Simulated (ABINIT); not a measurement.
# Excitons of TlBr (Pm-3m) on ever denser meshes, part 3 of 3

Aim: follow the lowest exciton of TlBr (Pm-3m) as the mesh is refined.

ABINIT 10.8.3; PBE and many-body steps on it, plane waves. Known limits of the many-body steps: not at the basis limit; no spin-orbit coupling; coarse k mesh; bindings not settled in the k mesh.

So far. Step 8 (Dielectric constant by perturbation theory): The field response gives a mean ε∞ of 6.00, which the model screening below takes as its input. Step 10 (Empty states on the mesh, 6×6×6 mesh, 33 bands): On this mesh the gap is 2.116 eV.

### Step 12. Empty states on the mesh, 8×8×8 mesh, 33 bands

This step: DFT, PBE, plane waves, norm-conserving pseudopotentials.

run.abi reads:

```
acell 3*1.0 Angstrom
rprim 
  3.980000000000 0.000000000000 0.000000000000
  0.000000000000 3.980000000000 0.000000000000
  0.000000000000 0.000000000000 3.980000000000
ntypat 2
znucl 81 35
natom 2
typat 1 2
xred 
  0.000000000000 0.000000000000 0.000000000000
  0.500000000000 0.500000000000 0.500000000000
pp_dirpath "pseudos"
pseudos "Tl.upf, Br.upf"
ecut 34
ngkpt 8 8 8
nshiftk 1
shiftk 0.11 0.21 0.31
kptopt 3
chksymbreak 0
iscf -2
irdden 1
istwfk *1
nband 33
nbdbuf 4
tolwfr 1e-09
nstep 60
prtvol 0
indata_prefix "in"
outdata_prefix "out"
tmpdata_prefix "tmp"
```

Run with:

```console
$ OMP_NUM_THREADS=1 mpirun -n 8 abinit run.abi > log
```

Numbers of over 12 decimals in the logs are rounded to 6 here.

Output:

```text
.Version 10.8.3 of ABINIT. v10.8.2 released Aug 2026.

 Symmetries : space group Pm -3 m (#221); Bravais cP (primitive cubic)
[... echo of the input left out ...]
== DATASET  1 ==================================================================
-   mpi_nproc: 8, omp_nthreads: 1 (-1 if OMP is not activated)

--- !DatasetInfo
iteration_state: {dtset: 1, }
dimensions: {natom: 2, nkpt: 512, mband: 33, nsppol: 1, nspinor: 1, nspden: 1, mpw: 4044, }
cutoff_energies: {ecut:  34.0, pawecutdg:  -1.0, }
[...]
0.09211    0.09288    0.09457    0.38894    0.39350    0.40204    0.41017    0.41639
   0.55652    0.63124    0.63249    0.63861    0.68893    0.69753    0.70421    0.73494
   0.74353
 prteigrs : prtvol=0 or 1, do not print more k-points.

== END DATASET(S) ==============================================================
================================================================================

 -outvars: echo values of variables after computation  --------
            nband          33
             nkpt         512
          spgroup         221
 [... the other variables as echoed above ...]

 Calculation completed.
```

Wall time 2 min (8 MPI ranks of AMD EPYC 7B13 (Zen 3), shared host); peak memory 1.6 GiB.

This step gave:

```yaml
gap: 2.010 eV
k_of_the_valence_top: -0.4862, 0.0263, 0.0388
k_of_the_conduction_bottom: -0.4862, 0.0263, 0.0388
least_direct_gap: 2.010 eV
k_points_computed: 512
lowest_point_of_the_top_converged_band_above_the_valence_top: 13.72 eV
```

On this mesh the gap is 2.010 eV.

### Step 13. Denser, shifted k mesh (8×8×8)

This step: Bethe-Salpeter equation on PBE with a scissors shift, plane waves, norm-conserving pseudopotentials.

Edit run.abi of step 12 so:

```diff
@@ -20,10 +20,23 @@
 chksymbreak 0
-iscf -2
+istwfk *1
+occopt 1
+irdwfk 1
+optdriver 99
+bs_calctype 1
+mbpt_sciss 1.653 eV
+bs_loband 16
+nband 22
+bs_exchange_term 1
+bs_coulomb_term 21
+bs_coupling 0
+bs_algorithm 2
+bs_freq_mesh 0 10 0.1 eV
+zcut 0.15 eV
+ecuteps 3
+ecutwfn 17
+inclvkb 2
+mdf_epsinf 6
 irdden 1
-istwfk *1
-nband 33
-nbdbuf 4
-tolwfr 1e-09
-nstep 60
-prtvol 0
+bs_haydock_niter 300
+bs_haydock_tol -0.02 0
 indata_prefix "in"
```

Output:

```text
.Version 10.8.3 of ABINIT. v10.8.2 released Aug 2026.

 Symmetries : space group Pm -3 m (#221); Bravais cP (primitive cubic)
[... echo of the input left out ...]
== DATASET  1 ==================================================================
-   mpi_nproc: 8, omp_nthreads: 1 (-1 if OMP is not activated)

--- !DatasetInfo
iteration_state: {dtset: 1, }
dimensions: {natom: 2, nkpt: 512, mband: 22, nsppol: 1, nspinor: 1, nspden: 1, mpw: 1439, }
cutoff_energies: {ecut:  17.0, pawecutdg:  -1.0, }
[...]
0.1000   5.6203   0.0075   4.4023   0.0026   4.8092   0.0037
   0.2000   5.6277   0.0151   4.4049   0.0053   4.8130   0.0075
[...]
0.8000   5.7851   0.0669   4.4584   0.0219   4.8896   0.0315
   0.9000   5.8328   0.0778   4.4739   0.0249   4.9120   0.0359

== END DATASET(S) ==============================================================
================================================================================

 -outvars: echo values of variables after computation  --------
           etotal      0.0000000000E+00
            nband          22
             nkpt         512
          spgroup         221
 [... the other variables as echoed above ...]

 Calculation completed.
```

Wall time 2.9 min (8 MPI ranks); peak memory 6.6 GiB.

This step gave:

```
direct gap of the transition levels : 3.662 eV
transitions in the window           : 6144
Coulomb term of one mesh cell       : 0.2142 eV
```

Mean over the three Cartesian directions of q; broadening 0.15 eV; transition window only. Limits: finite bands, cutoff and mesh; no spin-orbit coupling; exciton not shown settled in the k mesh. The ε₂ by photon energy; read off at these points:

```tsv
photon energy (eV)	BSE	no electron-hole interaction	Kohn-Sham, no shift
0.00	0	0	0
0.50	0.0191	0.0133	0.0390
1.00	0.0405	0.0280	0.0898
1.50	0.0677	0.0456	0.187
2.00	0.107	0.0692	0.79
2.50	0.174	0.105	1.25
3.00	0.343	0.173	2.87
3.50	1.37	0.469	4.41
4.00	2.58	0.986	7.33
4.50	5.69	2.56	10.5
4.80	6.96	3.43	12.4
5.00	6.73	4.16	11.7
5.50	11.8	5.62	7.76
5.90	12.4	8.92	6.21
6.00	11.9	9.43	5.61
6.50	6.61	12.5	4.73
7.00	5.36	8.59	3.94
7.50	3.71	6.57	2.90
8.00	3.29	4.62	1.79
8.50	2.51	4.23	1.64
9.00	1.68	3.35	0.738
9.50	1.37	1.94	0.506
10.00	0.869	1.84	0.405
```

### Step 14. The runs together

Times are wall times on 8 MPI ranks of AMD EPYC 7B13 (Zen 3), shared host, good to a factor of about two.

```tsv
run	mesh	transitions	broadening (eV)	direct gap (eV)	lowest state (eV)	binding (eV)	mesh cell's term (eV)	tallest peak (eV)	height	time
excitons	4×4×4	768	0.15	3.515	3.145	0.370	0.394	5.20	20.7	12 s
triplet (no exchange term)	4×4×4	768	0.15	3.515	3.123	0.392	0.394	-	-	12 s
beyond Tamm-Dancoff	4×4×4	768	0.15	3.515	3.140	0.375	0.394	5.20	20.3	31 s
model screening	4×4×4	768	0.15	3.515	-	-	0.428	5.20	18.3	11 s
denser, shifted k mesh (6×6×6)	6×6×6	2592	0.15	3.768	-	-	0.286	5.90	12.9	41 s
denser, shifted k mesh (8×8×8)	8×8×8	6144	0.15	3.662	-	-	0.214	5.90	12.4	2.9 min
```

### Step 15. Results

| Property | Result |
| --- | --- |
| excitons | lowest state 3.145 eV (not settled in the k mesh) |
| triplet (no exchange term) | lowest state 3.123 eV (not settled in the k mesh) |
| beyond Tamm-Dancoff | lowest state 3.140 eV (not settled in the k mesh) |
| model screening | tallest peak 5.2 eV |
| denser, shifted k mesh (6×6×6) | tallest peak 5.9 eV |
| denser, shifted k mesh (8×8×8) | tallest peak 5.9 eV |

**Reading.** On the 4×4×4 mesh the lowest exciton lies at 3.145 eV, 0.370 eV below the direct gap; one cell of the mesh carries a screened Coulomb term of 0.39 eV, so this binding is not shown settled. Triplet (no exchange term), against «excitons (4×4×4)»: the lowest state moves by −0.022 eV (keys changed: bs_exchange_term and bs_freq_mesh). Triplets are dark. Beyond Tamm-Dancoff, against «excitons (4×4×4)»: the lowest state stays within 0.01 eV (keys changed: bs_coupling and bs_freq_mesh). Model screening, against «excitons (4×4×4)»: the tallest peak stays (keys changed: bs_coulomb_term, bs_algorithm, irdscr, mdf_epsinf, irdden, bs_haydock_niter and bs_haydock_tol). Denser, shifted k mesh (6×6×6), against «model screening (4×4×4)»: the tallest peak goes from 5.20 eV to 5.90 eV (keys changed: ngkpt, shiftk, kptopt and ecuteps). Denser, shifted k mesh (8×8×8), against «denser, shifted k mesh (6×6×6)»: the tallest peak stays (keys changed: ngkpt). For «beyond Tamm-Dancoff» the program prints the energy to 0.01 eV alone, so further digits and smaller shifts mean nothing. A rigid shift treats all transitions alike. In the G0W0 table the openings from the upper filled bands to the empty bands at the same k run from +1.65 to +2.39 eV (median +2.08), where the shift is +1.65 eV, so peaks stand off by such differences. Lines within a few meV of each other can be one level split by numerical noise, or distinct levels. Screening is static and electronic alone, and only transitions inside the band window count. The 4×4×4 mesh is coarse for this cell, which bears on the long-range parts of exchange and screening. Where an edge is built on 6p states of lead, bismuth or thallium, scalar-relativistic gaps usually stand too wide, by a few tenths to over one eV. The many-body steps are scalar-relativistic: spin-orbit coupling is not in them.

[Paths, hosts, dates, memory and timing lines, banners, echoed tables and standing remarks are left out of the program output.]

[Logs are printed without paths, hosts, clocks, repeated set-up lines and the standing remarks that a program may print on its own settings, such as how far it seeks lower states.]

[Runs of the session that timed out or met a known fault of the program may be left out.]

[Hosts, paths, dates, database ids (printed as entryN), source tags and the programs' standing remarks are cut or masked in the printed files.]

[G0W0 gaps are taken among the corrected bands and points alone; a level outside them can change the order at an edge.]

[Where the unnamed code stands beside ABINIT at settings called matched, ABINIT's density can come from a denser mesh and the files from another edition; pairs whose starting gaps differed by over 0.03 eV were left out, so agreement reads better than it is.]
